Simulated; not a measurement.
# Angle-resolved view of the (001) face of ScSi2 (slab Sc3Si4), part 3 of 3

Aim: the bands that angle-resolved photoemission would see on the (001) face of ScSi2 (slab Sc3Si4), and the vacuum level.

DFT, PBE, plane-wave PAW, default files, scalar-relativistic.

So far. Step 2 (The crystal that the slab is cut from): The run ends at a pressure of 25.16 GPa. Step 4 (Bands by layer): The largest force component on a free atom is 0.004 eV/Å, so the atoms are at rest for these settings too. At the Fermi level the DOS is 5.06 states/eV a cell, and on the broadened curves Sc 3d holds 65 % of the total there.

**5. Before relaxation**

The unrelaxed cell shows how much of the result comes from relaxation.

Contents of input.yaml:

```yaml
crystal:
  lattice:
    - [3.66, 0.0, 0.0]
    - [-1.83, 3.1696529779, 0.0]
    - [0.0, 0.0, 21.74]
  atoms:
    - { symbol: Sc, position: [0.0, 0.0, 0.678012879] }
    - { symbol: Si, position: [0.333333333, 0.666666667, 0.58900644] }
    - { symbol: Si, position: [0.666666667, 0.333333333, 0.58900644] }
    - { symbol: Sc, position: [0.0, 0.0, 0.5] }
    - { symbol: Si, position: [0.333333333, 0.666666667, 0.41099356] }
    - { symbol: Si, position: [0.666666667, 0.333333333, 0.41099356] }
    - { symbol: Sc, position: [0.0, 0.0, 0.321987121] }
kpoints:
  mp_grid: { grid: [12, 12, 1] }
scf:
  occupations: { method: fermi_dirac, width: 0.05 }
  n_extra_bands: 8
hamiltonian:
  xc: pbe
  pseudopotentials: { kind: paw }
output:
  forces: true
  write_potential: true
  volumetric_format: []
  efg: { contact_densities: true }
  dos:
    projected: true
    de: 0.05
    e_range: [-30, 12]
    method: { smearing: { sigma: 0.15, scheme: gaussian } }
  eigenstates:
    kpoints:
      - [0.33333333, 0.33333333, 0.0]
      - [0.31666667, 0.31666667, 0.0]
      - [0.3, 0.3, 0.0]
      - [0.28333333, 0.28333333, 0.0]
      - [0.26666667, 0.26666667, 0.0]
      - [0.25, 0.25, 0.0]
      # [... 40 more points ...]
      - [0.36666667, 0.26666667, 0.0]
      - [0.35, 0.3, 0.0]
    e_range: [-8.0, 4.0]
    unfold:
      supercell_matrix: [[1, 0, 0], [0, 1, 0], [0, 0, 1]]
      layers:
        axis: 3
        edges: [0.137994, 0.433245, 0.455497, 0.544503, 0.566755, 0.862006]
```

Started as:

```sh
$ dft run input.yaml --threads 2 --pin off --max-ram 4096MiB --backend cpu --events-out ev --progress --plain --runs-dir out
```

Numbers of over 12 decimals in the logs are rounded to 6 here.

The program printed:

```text
[...]
Crystal: 7 atoms, lattice volume = 252.204 Å³
Basis set: ecut = 420 eV, 4873 PW (Γ), exchange–correlation on 50×50×300 points (8 copies of the dense FFT grid, shifted against one another)
Bands: 33, of which v1, the nominal top of the filled ones, is band 25 counted from 1 (24 counted from 0)
Symmetry: 24 space group operations
[...]
k-points: 19 of 144
[...]
SCF iter   1: F=—  HF=-8950.005967 eV  |F-HF|=—  |Δ(HF+E_count)|=         —  Δρ=4.20e-3  dr2=1.24e0  ethr=1.77e-3  ⟨swp⟩=8.2  Hψ=3469  notcnv=0
[...]
SCF iter   8: F=-8949.947390 eV  HF=-8949.947390 eV  |F-HF|=6.36e-9  |Δ(HF+E_count)|=   7.80e-8  Δρ=3.11e-6  dr2=4.36e-8  ethr=2.04e-10  ⟨swp⟩=15.2  Hψ=5713  notcnv=0
SCF 1 converged in 8 iterations: F = -8949.947390 eV  dr2 = 4.36e-8
[...]
SCF converged after 8 iterations
Free energy (F): -8949.947390 eV
[...]
Internal energy: -8949.906368 eV  (E = F + TS)
E sigma→0 (E₀):  -8949.926879 eV
Entropy (-TS):   -0.041022 eV (-5.860 meV/atom)
Fermi energy:    3.522745 eV
[...]
--- Forces (eV/Å), atoms counted from 1 ---
  atom   1  Sc    -0.00000000    -0.00000000    -0.74108211
  atom   2  Si     0.00000000     0.00000000     0.35762148
  atom   3  Si     0.00000000    -0.00000000     0.35762148
  atom   4  Sc    -0.00000000     0.00000000     0.00000000
  atom   5  Si     0.00000000     0.00000000    -0.35762148
  atom   6  Si     0.00000000    -0.00000000    -0.35762148
  atom   7  Sc     0.00000000     0.00000000     0.74108211
  max |Σ_I F_I| component: 9.25e-18 eV/Å
[...]
atom   1  Sc V_zz =    +1.657469   η = 0.0000   by run symmetry: allowed
            electrostatic potential = -2361.724519 V   contact ρ = 48556.954698 e/Å³
  atom   2  Si V_zz =    +1.106258   η = 0.0000   by run symmetry: allowed
            electrostatic potential = -1355.000135 V   contact ρ = 12809.134580 e/Å³
  atom   3  Si V_zz =    +1.106258   η = 0.0000   by run symmetry: allowed
            electrostatic potential = -1355.000135 V   contact ρ = 12809.134580 e/Å³
  atom   4  Sc V_zz =    -0.209428   η = 0.0000   by run symmetry: allowed
            electrostatic potential = -2362.339387 V   contact ρ = 48552.553997 e/Å³
  atom   5  Si V_zz =    +1.106258   η = 0.0000   by run symmetry: allowed
            electrostatic potential = -1355.000135 V   contact ρ = 12809.134580 e/Å³
  atom   6  Si V_zz =    +1.106258   η = 0.0000   by run symmetry: allowed
            electrostatic potential = -1355.000135 V   contact ρ = 12809.134580 e/Å³
  atom   7  Sc V_zz =    +1.657469   η = 0.0000   by run symmetry: allowed
            electrostatic potential = -2361.724519 V   contact ρ = 48556.954698 e/Å³
--- Band table (eV; the first three rows and the last of 19) ---
  k-point 0: bands = [... 21 lower, 2.5704, 2.6624, 2.6624, 3.4332, 3.4649, 3.4649, 3.8812, 4.0262, ... 4 higher]
  k-point 1: bands = [... 21 lower, 2.5679, 2.7529, 2.9596, 3.0238, 3.6111, 3.7520, 3.9825, 4.0413, ... 4 higher]
  k-point 2: bands = [... 21 lower, 2.4973, 2.5088, 2.7720, 3.2133, 3.7244, 3.9373, 4.1744, 4.3330, ... 4 higher]
  k-point 18: bands = [... 21 lower, 0.8246, 3.6629, 3.6629, 3.8485, 3.8485, 4.6243, 4.9871, 5.0252, ... 4 higher]
```

Elapsed: 19 s, on 2 threads of Arm Neoverse V1, shared host; peak memory 0.6 GiB.

Numbers from this step:

```yaml
free_energy: -8949.9474 eV
energy_at_zero_smearing: -8949.9269 eV
smearing_term_ts: 0.04102 eV
fermi_energy: 3.523 eV
share_of_occupied_states_in_no_projected_shell: 0.0127 of the occupied states in the window
dos_at_the_fermi_level: 5.215 states/eV/cell
work_function_upper_face: 3.817 eV
work_function_lower_face: 3.817 eV
```

A(k,E), total over k along the path and E. Zero: Fermi level.

Ten even steps from '_' (0.0 eV⁻¹) to '@' (7.5 eV⁻¹), each cell a mean:
```
==--::::__..==%%++--##%%##%%##****@@%%**++**++====--::======
..::::..==------##@@++......--%%####++==::----------==::....
**++==++------....--##@@%%@@%%==**==::::::--++++++****##****
++**##++==++==++::::--==%%++==++..______::--______..--..==++
____..------==++##@@**--..--++::--::::==::______....__::____
________::----++++++++####%%**##++====....::--::..__..______
________::::--::________________--++--______________..______
______::....::::..________________..::==--..______::________
____::__....____..::::::..::::::::::::::--====--++--::::____
--::__::______________......____________::....::________::==
::----________________==++++..____________::::________::--::
++::::..__________..++**++****--____________::++++++++==--++
__::....::______..==--..____----++::____..--::......::--::__
____..____::::..==::..______..::__--++++::__::--::..________
______....__::**..::__________::::::::--++%%==--..__________
________....==..==--::::..::::--==______::__..::==__________
__________++::__--______..______::..__::__________--________
______..--....**__________________==::____________..--______
____::--..__::::::::__________..::::::______________::--____
::::--______--____..::::--::::..____--________________::::::
::::______--__________________________::________________::::
________::::__________________________::..__________________
```
Columns: k along the path (Å⁻¹) from 0 to 2.71; rows upwards: E (eV) from -7.7 to 1.40.

Peaks of A(k,E) at the labelled points: for each region the eleven nearest the zero at most, each over 6 % of that point's highest, and the highest may be left out; weight and spread sum the levels within three half widths or 0.3 eV, so near peaks share levels. Peaks of the spectral function, the first 40 of 71 rows:

| point | weight on | E (eV) | A (1/eV) | weight near the peak | rms spread of levels (eV) |
| --- | --- | --- | --- | --- | --- |
| K | total | -7.22 | 6.205 | 1 | 0 |
| K | total | -6.74 | 6.429 | 1 | 0 |
| K | total | -3.42 | 12.74 | 2 | 0 |
| K | total | -2.7 | 12.79 | 2 | 0 |
| K | total | 0.14 | 13.65 | 4 | 0.093 |
| K | total | 0.32 | 13.56 | 4 | 0.093 |
| K | total | 1.1 | 6.801 | 1 | 0 |
| K | top | -7.22 | 2.357 | 0.38 | 0 |
| K | top | -6.74 | 2.644 | 0.412 | 0 |
| K | top | -3.42 | 3.256 | 0.51 | 0 |
| K | top | -2.7 | 3.911 | 0.612 | 0 |
| K | top | 0.14 | 6.293 | 1.89 | 0.093 |
| K | top | 0.32 | 6.544 | 1.89 | 0.093 |
| K | top | 1.1 | 2.293 | 0.335 | 0 |
| K | middle | -7.22 | 0.463 | 0.075 | 0 |
| K | middle | -3.42 | 4.404 | 0.693 | 0 |
| K | middle | -2.7 | 2.799 | 0.437 | 0 |
| K | middle | 0.14 | 0.936 | 0.183 | 0.077 |
| K | middle | 0.32 | 0.343 | 0.183 | 0.077 |
| K | middle | 1.1 | 1.509 | 0.223 | 0 |
| Γ | total | -6.76 | 6.372 | 1 | 0 |
| Γ | total | -5.24 | 6.394 | 1 | 0 |
| Γ | total | -3.28 | 12.72 | 2 | 0 |
| Γ | total | -2.86 | 12.53 | 2 | 0 |
| Γ | total | -2.32 | 6.556 | 1 | 0 |
| Γ | total | -0.86 | 14.31 | 3 | 0.043 |
| Γ | total | -0.06 | 17.72 | 3 | 0.015 |
| Γ | total | 0.36 | 8.097 | 3 | 0.068 |
| Γ | total | 0.5 | 13.64 | 3 | 0.068 |
| Γ | total | 1.24 | 17.36 | 3 | 0.017 |
| Γ | top | -6.76 | 1.678 | 0.263 | 0 |
| Γ | top | -5.24 | 2.282 | 0.357 | 0 |
| Γ | top | -3.28 | 4.528 | 0.71 | 0 |
| Γ | top | -2.86 | 5.272 | 0.844 | 0 |
| Γ | top | -2.32 | 2.392 | 0.364 | 0 |
| Γ | top | -0.94 | 3.695 | 1.021 | 0.045 |
| Γ | top | -0.86 | 4.437 | 1.021 | 0.045 |
| Γ | top | -0.06 | 7.865 | 1.329 | 0.015 |
| Γ | top | 0.36 | 3.616 | 1.085 | 0.072 |
| Γ | top | 0.5 | 4.289 | 1.085 | 0.072 |

Simulated valence spectra by photon energy, shown to 13 eV, since a deeper line would dwarf them at some energies; the 100 % can be that line's tail at the edge; this run's widths, added to any smearing of the DOS itself: Gaussian 0.1 eV, Lorentzian 0.2 eV. Intensity against binding energy, zero at the Fermi level; values in % of the maximum within 13 eV:

| binding energy (eV) | 21.2 eV | 60 eV | 600 eV | 1486.7 eV | 5950 eV |
| --- | --- | --- | --- | --- | --- |
| -1.0 | 2.29 | 2.29 | 2.37 | 2.19 | 1.64 |
| -0.5 | 5.61 | 5.60 | 5.21 | 4.66 | 3.54 |
| 0.0 | 56.1 | 56.3 | 44.5 | 36.2 | 26.3 |
| 0.5 | 98.4 | 98.5 | 99.1 | 98.9 | 87.0 |
| 1.0 | 76.0 | 73.2 | 71.7 | 65.1 | 51.7 |
| 1.5 | 61.7 | 59.3 | 54.6 | 43.9 | 28.2 |
| 2.0 | 68.9 | 66.2 | 65.1 | 53.3 | 33.9 |
| 2.5 | 29.8 | 28.1 | 32.1 | 25.7 | 13.8 |
| 3.0 | 26.2 | 25.6 | 35.6 | 27.5 | 11.2 |
| 3.5 | 27.4 | 28.6 | 50.4 | 40.8 | 16.2 |
| 4.0 | 21.6 | 24.9 | 53.6 | 45.9 | 20.0 |
| 4.5 | 19.8 | 24.4 | 60.7 | 55.3 | 27.8 |
| 5.0 | 20.6 | 25.7 | 68.5 | 65.3 | 36.5 |
| 5.5 | 11.5 | 14.8 | 42.7 | 43.3 | 27.2 |
| 6.0 | 11.2 | 14.6 | 44.6 | 46.3 | 29.9 |
| 6.5 | 8.43 | 11.4 | 37.7 | 41.1 | 28.8 |
| 7.0 | 6.31 | 8.29 | 28.5 | 33.9 | 26.3 |
| 7.5 | 4.52 | 5.98 | 22.5 | 29.2 | 24.9 |
| 8.0 | 4.31 | 5.81 | 23.1 | 30.7 | 26.8 |
| 8.5 | 6.08 | 8.34 | 34.9 | 47.8 | 43.0 |
| 9.0 | 6.50 | 9.27 | 41.1 | 56.8 | 51.6 |
| 9.5 | 4.42 | 6.15 | 27.3 | 38.0 | 34.9 |
| 10.0 | 1.79 | 2.54 | 11.8 | 17.2 | 16.4 |
| 10.5 | 5.40 | 7.64 | 37.5 | 57.0 | 56.2 |
| 11.0 | 7.77 | 12.1 | 62.5 | 96.6 | 96.7 |
| 11.5 | - | 7.99 | 44.6 | 70.0 | 70.9 |
| 12.0 | - | 7.01 | 43.6 | 69.8 | 71.9 |
| 12.5 | - | 6.39 | 45.1 | 74.4 | 78.4 |

Maxima picked by a test of local sharpness, so broad peaks and shoulders can be missing; peaks within 0.45 eV of a curve's cut are left out. Valence peaks, by row, the first 40 of 65 rows:

| photon energy (eV) | binding energy (eV) | height (% of the maximum within 13 eV) | main shell | its share (%) |
| --- | --- | --- | --- | --- |
| 21.2 | 9.2 | 7.089 | Sc 3d | 67.24 |
| 21.2 | 7.7 | 5.752 | Sc 3d | 71.56 |
| 21.2 | 5.7 | 12.78 | Sc 3d | 70.22 |
| 21.2 | 5 | 20.77 | Sc 3d | 72.3 |
| 21.2 | 4.75 | 20.83 | Sc 3d | 73.37 |
| 21.2 | 4.25 | 22.53 | Sc 3d | 75.85 |
| 21.2 | 3.15 | 30.12 | Sc 3d | 90.45 |
| 21.2 | 1.8 | 80.39 | Sc 3d | 96.85 |
| 21.2 | 0.45 | 100 | Sc 3d | 96.94 |
| 60 | 28.8 | 186.5 | Sc 3p | 99.26 |
| 60 | 28.35 | 79.18 | Sc 3p | 98.63 |
| 60 | 11.65 | 8.401 | Si 3s | 39.52 |
| 60 | 11.05 | 12.36 | Sc 3d | 43.44 |
| 60 | 9.2 | 9.959 | Sc 3d | 42.47 |
| 60 | 7.7 | 7.6 | Sc 3d | 47.89 |
| 60 | 5.7 | 16.44 | Sc 3d | 48.36 |
| 60 | 5 | 25.89 | Sc 3d | 51.13 |
| 60 | 4.8 | 25.66 | Sc 3d | 52.18 |
| 60 | 4.3 | 27.3 | Sc 3d | 55.82 |
| 60 | 3.55 | 28.76 | Sc 3d | 69.75 |
| 60 | 3.15 | 29.7 | Sc 3d | 78.91 |
| 60 | 1.8 | 76.79 | Sc 3d | 92.91 |
| 60 | 0.45 | 100 | Sc 3d | 93.6 |
| 600 | 28.8 | 4878 | Sc 3p | 99.91 |
| 600 | 28.35 | 2761 | Sc 3p | 99.84 |
| 600 | 12.9 | 42.44 | Si 3s | 84.69 |
| 600 | 12.5 | 45.58 | Si 3s | 81.51 |
| 600 | 11.7 | 48.7 | Si 3s | 77.25 |
| 600 | 11.05 | 64.46 | Si 3s | 75.93 |
| 600 | 10.55 | 38.87 | Si 3s | 73.81 |
| 600 | 9.2 | 44.25 | Si 3s | 59.63 |
| 600 | 5.7 | 48.81 | Si 3p | 66.67 |
| 600 | 5 | 69.17 | Si 3p | 73.89 |
| 600 | 4.3 | 64.85 | Si 3p | 77.5 |
| 600 | 3.8 | 54.75 | Si 3p | 74.34 |
| 600 | 1.8 | 73.51 | Sc 3d | 56.56 |
| 600 | 0.5 | 100 | Sc 3d | 50.83 |
| 1487 | 28.8 | 5931 | Sc 3p | 99.92 |
| 1487 | 28.35 | 3447 | Sc 3p | 99.86 |
| 1487 | 12.95 | 72 | Si 3s | 88.87 |

The planar mean, electrostatic potential oscillates, so the rows of the table below give means over windows of 2.17 Å about each position, cut where the curve ends. Its maxima inside the range that stand out by 2 % of the span (Å: eV): 7.8: -3.60, 10.0: -3.61, 11.7: -3.61, 13.9: -3.60. Its minima: 7.0: -10.6, 9.0: -19.4, 10.9: -10.5, 12.8: -19.4, 14.8: -10.6.

From the Fermi level. Planar mean, electrostatic potential against z; means over each step:

z (Å), planar mean, electrostatic potential (eV) and a bar from the least value:
```
     1.08        3.8 ##############################
     3.25        3.8 ##############################
     5.42        1.2 ########################
     7.59       -8.1 #####
     9.77      -10.4 
    11.93      -10.2 
    14.11       -8.3 ####
    16.27        1.0 ########################
    18.45        3.8 ##############################
    20.62        3.8 ##############################
```

Spectra as before, but with a recipe of its own (widths, and in some runs the light), which changes peak heights and what is resolved: Gaussian 0.1 eV, Lorentzian 0.2 eV plus 0 times the binding energy, unpolarised light, analyser at 45°, emission 30° from the normal, Fermi edge at 77 K; some photon energies differ too.

Levels are drawn here with a half width of 0.05 eV, so heights of A(k,E) don't compare between steps with other widths.

Side by side:

| quantity | this run | base run | difference |
| --- | --- | --- | --- |
| work function, upper face (eV) | 3.8168 | 3.8236 | -0.00680 |
| work function, lower face (eV) | 3.8168 | 3.8236 | -0.00680 |
| DOS at the Fermi level (states/eV/cell) | 5.2147 | 5.0601 | 0.155 |

**6. What came out**

| Quantity | Value |
| --- | --- |
| work function | 3.82 eV |
| states held at the top | -0.23 eV at Γ (45 % on each face); 0.38 eV at K (48 % on each face); 0.43 eV at M (50 % on each face); 0.45 eV at M (50 % on each face) |
| Sc 3d centre of the filled part above −10 eV, from the plotted curve, layer 1 | -1.92 eV |
| Sc 3d centre of the filled part above −10 eV, from the plotted curve, layer 3 | -2.61 eV |

The Fermi level of the (001) face of ScSi2 (slab Sc3Si4) lies 3.82 eV below the vacuum. 7 levels of weight over 0.3 between −3.0 and 1.4 eV at the labelled points keep to the outer layers (over 36 % in the top region, under 6 % in the middle), as surface states do (in so thin a slab a quantum-well level with a node in the middle can look the same); of these the nearest to the zero is at -0.23 eV (Γ). At 21.2 eV the valence spectrum has its highest listed peaks within 10.8 eV at 0.5 eV (Sc 3d), 1.8 eV (Sc 3d) and 3.2 eV (Sc 3d). At 1486.7 eV the valence spectrum has its highest listed peaks within 13 eV at 0.5 eV (mixed, Sc 4s leading), 1.9 eV (mixed, Sc 3d leading), 4.8 eV (Si 3p), 9.0 eV (Si 3s) and 11.2 eV (Si 3s), and the deeper Sc 3p line at 28.5 eV is higher still (without the spin–orbit splitting that a measurement shows). The shell named is the one with most of the intensity, cross sections included, not always the one with most states there. In the main run, from 1486.7 eV towards hard X-rays the Si 3s share grows by 11 points, as its cross section falls more slowly with photon energy than those of the shells it gains on. With the starting positions, the work function stays within 0.02 eV. Small or evenly spaced maxima in the DOS and spectra can be ripples of the k-mesh or the slab's few quantum-well levels. The slab's own atoms span 7.5 Å, so bulk bands appear as a few quantum-well levels, and states of the two faces can mix.

[Logs are printed without paths, hosts, clocks, repeated set-up lines and the standing remarks that a program may print on its own settings, such as how far it seeks lower states.]

[Hosts, paths, dates, database ids (printed as entryN), source tags and the programs' standing remarks are cut or masked in the printed files.]

[Maps of the electrostatic potential energy from the program leave out the sawtooth potential of an applied field or a dipole correction, so their vacuum need not be flat; work functions include it.]
